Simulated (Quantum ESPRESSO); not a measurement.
# Bands by layer and vacuum level of monolayer Sc2CCl2, part 8 of 9

How far below the vacuum do the levels of monolayer Sc2CCl2 lie, and where along the normal do they sit?

Quantum ESPRESSO 7.5; DFT, PBEsol, plane waves, ultrasoft GBRV pseudopotentials, scalar-relativistic.

So far. Step 2 (The crystal that the slab is cut from): At this level the gap is 0.82 eV on the k-mesh of the self-consistent run, which can miss the band edges. Step 8 (Before relaxation: self-consistent run): For the gap on the k-mesh, step 4 gave 0.758 eV; this run, with another cell, gives 0.829 eV.

**10. Projected DOS and spectra**

projwfc.x splits the states by atom and shell, which the spectra need, since each shell has its own cross section.

Input file projwfc.in:

```
&projwfc
  prefix = 'pes'
  outdir = './tmp'
  filpdos = 'pes'
  ngauss = 0
  degauss = 0.00882
  DeltaE = 0.05
  Emin = -29.91
  Emax = 12.09
/
```

The run is started by

```
OMP_NUM_THREADS=1 mpirun -n 4 projwfc.x -in projwfc.in > projwfc.out
```

Log:

```text
[banner, memory and clock lines left out]
Program PROJWFC v.7.5 starts

          URL

     ./tmp/pes.save/

     IMPORTANT: XC functional enforced from input :
     Exchange-correlation= PBESOL
                           (   1   4  10   8   0   0   0)
     Any further DFT definition will be discarded
     Please, verify this is what you really want

     Check: negative core charge=   -0.000002

     negative rho (up, down):  3.102E-02 0.000E+00

     Gaussian broadening (read from input): ngauss,degauss=   0    0.008820

     Calling projwave ....
     one sub-group per band group will be used

     linear algebra parallelized on   4 procs

  Problem Sizes
  natomwfc =           38
  nx       =           19
  nbnd     =           28
  nkstot   =           19
  npwx     =         1572
  nkb      =           80

     Atomic states used for projection
     (read from pseudopotential files):

     state #   1: atom   1 (Cl ), wfc  1 (l=0 m= 1)
     state #   2: atom   1 (Cl ), wfc  2 (l=1 m= 1)
     state #   3: atom   1 (Cl ), wfc  2 (l=1 m= 2)
     state #   4: atom   1 (Cl ), wfc  2 (l=1 m= 3)
     state #   5: atom   2 (Sc ), wfc  1 (l=0 m= 1)
     state #   6: atom   2 (Sc ), wfc  2 (l=1 m= 1)
     state #   7: atom   2 (Sc ), wfc  2 (l=1 m= 2)
     state #   8: atom   2 (Sc ), wfc  2 (l=1 m= 3)
     state #   9: atom   2 (Sc ), wfc  3 (l=0 m= 1)
     state #  10: atom   2 (Sc ), wfc  4 (l=2 m= 1)
     state #  11: atom   2 (Sc ), wfc  4 (l=2 m= 2)
     state #  12: atom   2 (Sc ), wfc  4 (l=2 m= 3)
     state #  13: atom   2 (Sc ), wfc  4 (l=2 m= 4)
     state #  14: atom   2 (Sc ), wfc  4 (l=2 m= 5)
     state #  15: atom   2 (Sc ), wfc  5 (l=1 m= 1)
     state #  16: atom   2 (Sc ), wfc  5 (l=1 m= 2)
     state #  17: atom   2 (Sc ), wfc  5 (l=1 m= 3)
     state #  18: atom   3 (C  ), wfc  1 (l=0 m= 1)
     state #  19: atom   3 (C  ), wfc  2 (l=1 m= 1)
     state #  20: atom   3 (C  ), wfc  2 (l=1 m= 2)
     state #  21: atom   3 (C  ), wfc  2 (l=1 m= 3)
     state #  22: atom   4 (Sc ), wfc  1 (l=0 m= 1)
     state #  23: atom   4 (Sc ), wfc  2 (l=1 m= 1)
     state #  24: atom   4 (Sc ), wfc  2 (l=1 m= 2)
     state #  25: atom   4 (Sc ), wfc  2 (l=1 m= 3)
     state #  26: atom   4 (Sc ), wfc  3 (l=0 m= 1)
     state #  27: atom   4 (Sc ), wfc  4 (l=2 m= 1)
     state #  28: atom   4 (Sc ), wfc  4 (l=2 m= 2)
     state #  29: atom   4 (Sc ), wfc  4 (l=2 m= 3)
     state #  30: atom   4 (Sc ), wfc  4 (l=2 m= 4)
     state #  31: atom   4 (Sc ), wfc  4 (l=2 m= 5)
     state #  32: atom   4 (Sc ), wfc  5 (l=1 m= 1)
     state #  33: atom   4 (Sc ), wfc  5 (l=1 m= 2)
     state #  34: atom   4 (Sc ), wfc  5 (l=1 m= 3)
     state #  35: atom   5 (Cl ), wfc  1 (l=0 m= 1)
     state #  36: atom   5 (Cl ), wfc  2 (l=1 m= 1)
     state #  37: atom   5 (Cl ), wfc  2 (l=1 m= 2)
     state #  38: atom   5 (Cl ), wfc  2 (l=1 m= 3)

 k =   0.0000000000  0.0000000000  0.0000000000
==== e(   1) =   -48.52835 eV ====
     psi = 0.469*[#   5]+0.469*[#  22]+0.015*[#   9]+0.015*[#  26]+0.014*[#  15]
          +0.014*[#  32]
    |psi|^2 = 1.000
==== e(   2) =   -48.48189 eV ====
     psi = 0.458*[#   5]+0.458*[#  22]+0.026*[#  15]+0.026*[#  32]+0.015*[#  19]
          +0.004*[#   9]+0.004*[#  26]+0.003*[#  10]+0.003*[#  27]+0.002*[#   2]
          +0.002*[#  36]
    |psi|^2 = 1.000
==== e(   3) =   -27.42750 eV ====
     psi = 0.487*[#   6]+0.487*[#  23]+0.007*[#  15]+0.007*[#  32]+0.005*[#  18]
          +0.002*[#   1]+0.002*[#  35]+0.001*[#   2]+0.001*[#  36]
    |psi|^2 = 1.000
==== e(   4) =   -27.16120 eV ====
     psi = 0.492*[#   6]+0.492*[#  23]+0.005*[#   9]+0.005*[#  26]+0.002*[#   1]
          +0.002*[#  35]
    |psi|^2 = 1.000
==== e(   5) =   -27.15440 eV ====
     psi = 0.247*[#   7]+0.247*[#   8]+0.247*[#  24]+0.247*[#  25]+0.003*[#  16]
          +0.003*[#  17]+0.003*[#  33]+0.003*[#  34]
    |psi|^2 = 1.000
==== e(   6) =   -27.15440 eV ====
     psi = 0.247*[#   7]+0.247*[#   8]+0.247*[#  24]+0.247*[#  25]+0.003*[#  16]
          +0.003*[#  17]+0.003*[#  33]+0.003*[#  34]
    |psi|^2 = 1.000
==== e(   7) =   -27.11156 eV ====
     psi = 0.245*[#   7]+0.245*[#   8]+0.245*[#  24]+0.245*[#  25]+0.003*[#  16]
          +0.003*[#  17]+0.003*[#  33]+0.003*[#  34]+0.002*[#  20]+0.002*[#  21]

    |psi|^2 = 1.000
==== e(   8) =   -27.11156 eV ====
     psi = 0.245*[#   7]+0.245*[#   8]+0.245*[#  24]+0.245*[#  25]+0.003*[#  16]
          +0.003*[#  17]+0.003*[#  33]+0.003*[#  34]+0.002*[#  20]+0.002*[#  21]

    |psi|^2 = 1.000
==== e(   9) =   -15.79271 eV ====
     psi = 0.362*[#   1]+0.362*[#  35]+0.094*[#   9]+0.094*[#  26]+0.038*[#  15]
          +0.038*[#  32]+0.002*[#   6]+0.002*[#  23]+0.002*[#   5]+0.001*[#  18]
          +0.002*[#  22]+0.001*[#   2]+0.001*[#  36]
    |psi|^2 = 1.000
==== e(  10) =   -15.76165 eV ====
     psi = 0.343*[#   1]+0.343*[#  35]+0.113*[#  15]+0.113*[#  32]+0.037*[#   9]
          +0.037*[#  26]+0.004*[#   6]+0.004*[#  23]+0.003*[#   5]+0.003*[#  22]

    |psi|^2 = 1.000
==== e(  11) =    -9.07918 eV ====
     psi = 0.425*[#  18]+0.127*[#   9]+0.127*[#  26]+0.114*[#  15]+0.114*[#  32]
          +0.019*[#   5]+0.019*[#  22]+0.009*[#   1]+0.009*[#  35]+0.008*[#   6]
          +0.008*[#  23]+0.006*[#   2]+0.006*[#  36]+0.004*[#  10]+0.004*[#  27]

    |psi|^2 = 0.999
==== e(  12) =    -4.90220 eV ====
     psi = 0.320*[#   2]+0.320*[#  36]+0.101*[#  19]+0.074*[#  10]+0.074*[#  27]
          +0.035*[#   9]+0.035*[#  26]+0.011*[#   1]+0.011*[#  35]+0.006*[#   5]
          +0.006*[#  22]
    |psi|^2 = 0.997
==== e(  13) =    -3.99544 eV ====
     psi = 0.440*[#   2]+0.440*[#  36]+0.075*[#  18]+0.013*[#  10]+0.013*[#  27]
          +0.002*[#   1]+0.002*[#   6]+0.002*[#   9]+0.002*[#  23]+0.002*[#  26]
          +0.002*[#  35]+0.001*[#   5]+0.001*[#  22]
    |psi|^2 = 0.995
==== e(  14) =    -2.79487 eV ====
     psi = 0.192*[#   3]+0.192*[#   4]+0.192*[#  37]+0.192*[#  38]+0.031*[#  13]
          +0.031*[#  14]+0.031*[#  30]+0.031*[#  31]+0.023*[#  20]+0.023*[#  21]
          +0.014*[#  11]+0.014*[#  12]+0.014*[#  28]+0.014*[#  29]
    |psi|^2 = 0.997
==== e(  15) =    -2.79487 eV ====
     psi = 0.192*[#   3]+0.192*[#   4]+0.192*[#  37]+0.192*[#  38]+0.031*[#  13]
          +0.031*[#  14]+0.031*[#  30]+0.031*[#  31]+0.023*[#  20]+0.023*[#  21]
          +0.014*[#  11]+0.014*[#  12]+0.014*[#  28]+0.014*[#  29]
    |psi|^2 = 0.997
==== e(  16) =    -2.61750 eV ====
     psi = 0.223*[#   3]+0.223*[#   4]+0.223*[#  37]+0.223*[#  38]+0.017*[#  13]
          +0.017*[#  14]+0.017*[#  30]+0.017*[#  31]+0.008*[#  11]+0.008*[#  12]
          +0.008*[#  28]+0.008*[#  29]
    |psi|^2 = 0.996
[...]
+0.017*[#  14]+0.017*[#  30]+0.017*[#  31]+0.008*[#  11]+0.008*[#  12]
[...]
+0.024*[#  37]+0.024*[#  38]
[...]
+0.003*[#  16]+0.003*[#  17]+0.003*[#  33]+0.003*[#  34]
[...]
+0.003*[#  16]+0.003*[#  17]+0.003*[#  33]+0.003*[#  34]
[...]
+0.042*[#   1]+0.042*[#  35]+0.039*[#  15]+0.039*[#  32]
[...]
k =   0.0000000000  0.0962250449  0.0000000000
[...]
+0.001*[#  25]+0.001*[#   2]+0.001*[#  36]
[...]
+0.145*[#  25]+0.003*[#   9]+0.003*[#  26]
[...]
+0.003*[#  17]+0.003*[#  33]+0.003*[#  34]
[...]
+0.002*[#  33]+0.002*[#  34]+0.001*[#  19]
[...]
+0.002*[#   9]+0.002*[#  26]+0.001*[#  20]+0.001*[#  21]
[...]
+0.002*[#   6]+0.002*[#  23]+0.002*[#   5]+0.002*[#  22]
[...]
+0.003*[#  17]+0.003*[#  22]+0.003*[#  33]+0.003*[#  34]
[...]
+0.002*[#  12]+0.002*[#  28]+0.002*[#  29]
[...]
+0.001*[#   5]+0.001*[#   6]+0.001*[#  22]+0.001*[#  23]
[...]
+0.002*[#  26]+0.002*[#   1]+0.002*[#  35]
[...]
+0.004*[#  35]
[...]
+0.001*[#  17]+0.001*[#  33]+0.001*[#  34]
[...]
+0.001*[#  34]
[...]
+0.001*[#  34]
[...]
+0.001*[#  33]+0.001*[#  34]
[...]
+0.003*[#  17]+0.003*[#  33]+0.003*[#  34]
[...]
+0.002*[#   9]+0.002*[#  26]
[...]
+0.004*[#  37]+0.004*[#  38]+0.002*[#  20]+0.002*[#  21]
[...]
+0.002*[#  35]
[...]
+0.002*[#  32]+0.002*[#   9]+0.002*[#  26]+0.002*[#  18]
[...]
+0.025*[#  37]+0.025*[#  38]
[...]
+0.003*[#  16]+0.003*[#  17]+0.003*[#  33]+0.003*[#  34]
[...]
+0.001*[#  34]
[...]
k =   0.0000000000  0.1924500897  0.0000000000
[...]
+0.001*[#  35]
[...]
+0.038*[#  23]+0.004*[#   9]+0.004*[#  26]
[...]
+0.001*[#  25]
[...]
+0.001*[#  34]
[...]
+0.002*[#  34]
[...]
+0.001*[#  35]
[...]
+0.001*[#  32]
[...]
+0.007*[#  37]+0.007*[#  38]+0.004*[#  20]+0.004*[#  21]
[...]
+0.002*[#   1]+0.002*[#  35]
[...]
+0.007*[#  32]+0.002*[#  18]+0.001*[#  20]+0.001*[#  21]
[...]
+0.024*[#  37]+0.024*[#  38]
[...]
+0.002*[#   2]+0.002*[#  36]
[...]
k =   0.0000000000  0.2886751346  0.0000000000
[...]
+0.001*[#  35]+0.001*[#  36]
[...]
+0.001*[#  30]+0.001*[#  31]
[...]
+0.001*[#  30]+0.001*[#  31]
[...]
+0.002*[#   8]+0.002*[#  24]+0.002*[#  25]+0.002*[#  36]
[...]
+0.002*[#  32]+0.002*[#  18]
[...]
k =   0.0000000000  0.3849001794  0.0000000000
[...]
k =   0.0000000000  0.4811252243  0.0000000000
[...]
k =   0.0000000000 -0.5773502691  0.0000000000
[...]
k =   0.0833333333  0.1443375673  0.0000000000
[...]
k =   0.0833333333  0.2405626121  0.0000000000
[...]
+0.003*[#  32]
[...]
+0.002*[#  16]+0.002*[#  17]+0.002*[#  33]+0.002*[#  34]
[...]
k =   0.0833333333  0.3367876570  0.0000000000
[...]
+0.003*[#  34]
[...]
+0.001*[#  19]
[...]
+0.001*[#   4]
[...]
psi = 0.191*[#   3]+0.191*[#   4]+0.191*[#  37]+0.191*[#  38]+0.02
[... cut ...]
[...]
+0.001*[#  38]
[...]
+0.002*[#  30]+0.002*[#  31]+0.001*[#   6]+0.001*[#  23]
[...]
+0.001*[#  25]
[...]
+0.001*[#   2]+0.001*[#  36]+0.001*[#  10]+0.001*[#  27]
[...]
+0.001*[#   8]+0.001*[#  24]+0.001*[#  25]
[...]
+0.008*[#   4]+0.008*[#  37]+0.008*[#  38]+0.005*[#  19]
[...]
+0.003*[#  35]
[...]
+0.002*[#  16]+0.002*[#  17]+0.002*[#  33]+0.002*[#  34]
[...]
+0.004*[#   9]+0.004*[#  26]+0.003*[#  15]+0.003*[#  32]
[...]
+0.001*[#  26]
[...]
+0.001*[#   5]+0.001*[#  22]
[...]
k =   0.0833333333  0.5292377467  0.0000000000
[...]
+0.005*[#  34]+0.001*[#   2]+0.001*[#  36]
[...]
+0.001*[#  17]+0.001*[#  33]+0.001*[#  34]
[...]
+0.001*[#  33]+0.001*[#  34]
[...]
+0.001*[#  21]+0.001*[#   1]+0.001*[#  35]
[...]
+0.001*[#  37]+0.001*[#  38]
[...]
+0.001*[#  24]+0.001*[#  25]+0.001*[#  18]
[...]
+0.001*[#  24]+0.001*[#  25]
[...]
+0.004*[#  32]+0.002*[#   5]+0.002*[#  22]
[...]
+0.002*[#  24]+0.002*[#  25]
[...]
+0.002*[#  10]+0.002*[#  27]
[...]
psi = 0.223*[#  20]+0.223*[#  21]+0.065*[#   2]+0.065*[#  36]+0.036*[#  15]
[...]
|psi|^2 = 0.999
==== e(  19) =    -1.00645 eV ====
     psi = 0.551*[#  19]+0.056*[#  13]+0.056*[#  14]+0.056*[#  30]+0.056*[#  31]
[...]
+0.002*[#   9]+0.002*[#  26]+0.001*[#  20]+0.001*[#  21]
    |psi|^2 = 0.994
==== e(  20) =    -0.86615 eV ====
     psi = 0.262*[#  20]+0.262*[#  21]+0.075*[#  11]+0.075*[#  12]+0.075*[#  28]
[...]
+0.001*[#   8]+0.001*[#  24]+0.001*[#  25]
    |psi|^2 = 0.997
==== e(  21) =     0.81535 eV ====
     psi = 0.145*[#  10]+0.145*[#  27]+0.090*[#  13]+0.090*[#  14]+0.090*[#  30]
[...]
+0.008*[#   4]+0.008*[#  37]+0.008*[#  38]
    |psi|^2 = 0.979
==== e(  22) =     3.49391 eV ====
     psi = 0.275*[#  10]+0.275*[#  27]+0.045*[#  19]+0.041*[#  11]+0.041*[#  12]
[...]
|psi|^2 = 0.973
==== e(  23) =     3.59643 eV ====
     psi = 0.122*[#  13]+0.122*[#  14]+0.122*[#  30]+0.122*[#  31]+0.064*[#  11]
[...]
+0.003*[#  26]+0.003*[#   1]+0.003*[#  35]+0.002*[#  16]+0.002*[#  17]
          +0.002*[#  33]+0.002*[#  34]+0.001*[#  15]+0.001*[#  32]
    |psi|^2 = 0.975
==== e(  24) =     3.97873 eV ====
     psi = 0.170*[#  13]+0.170*[#  14]+0.170*[#  30]+0.170*[#  31]+0.048*[#  10]
          +0.048*[#  27]+0.031*[#  11]+0.031*[#  12]+0.031*[#  28]+0.031*[#  29]
          +0.023*[#  20]+0.023*[#  21]+0.006*[#   3]+0.006*[#   4]+0.006*[#  37]
          +0.006*[#  38]+0.005*[#   2]+0.005*[#  36]+0.002*[#   9]+0.002*[#  26]
          +0.002*[#   1]+0.002*[#  35]
    |psi|^2 = 0.989
==== e(  25) =     4.24707 eV ====
     psi = 0.185*[#  10]+0.185*[#  27]+0.069*[#  13]+0.069*[#  14]+0.069*[#  30]
          +0.069*[#  31]+0.055*[#  11]+0.055*[#  12]+0.055*[#  28]+0.055*[#  29]
          +0.014*[#  20]+0.014*[#  21]+0.010*[#   3]+0.010*[#   4]+0.010*[#  37]
          +0.010*[#  38]+0.008*[#  19]+0.007*[#   2]+0.007*[#  36]+0.004*[#   9]
          +0.004*[#  26]+0.004*[#   1]+0.004*[#  35]+0.002*[#  16]+0.002*[#  17]
          +0.002*[#  33]+0.002*[#  34]
    |psi|^2 = 0.982
==== e(  26) =     4.27970 eV ====
     psi =
```

Wall time 2 s (4 MPI ranks of Intel Xeon Platinum 8259CL at 2.50GHz (Skylake/Cascade Lake), shared host); 7.2 s of CPU time.

Numbers from this step:

| Quantity | Value |
| --- | --- |
| gap from the DOS mesh | 0.829 eV |
| share of occupied states in no projected shell | 0.0016 of the occupied states in the window |

The two runs compared:

```
                  quantity  this run  base run  difference
gap from the DOS mesh (eV)     0.829     0.758      0.0710
```

The two runs differ clearly in the gap from the DOS mesh: 0.829 eV against 0.758 eV.

(Continued in part 9 of 9.)

[Logs are printed without paths, hosts, clocks, repeated set-up lines and the standing remarks that a program may print on its own settings, such as how far it seeks lower states.]

[Hosts, paths, dates, database ids (printed as entryN), source tags and the programs' standing remarks are cut or masked in the printed files.]

[Maps of the electrostatic potential energy from the unnamed code leave out the sawtooth potential of an applied field or a dipole correction, so their vacuum need not be flat; work functions include it.]
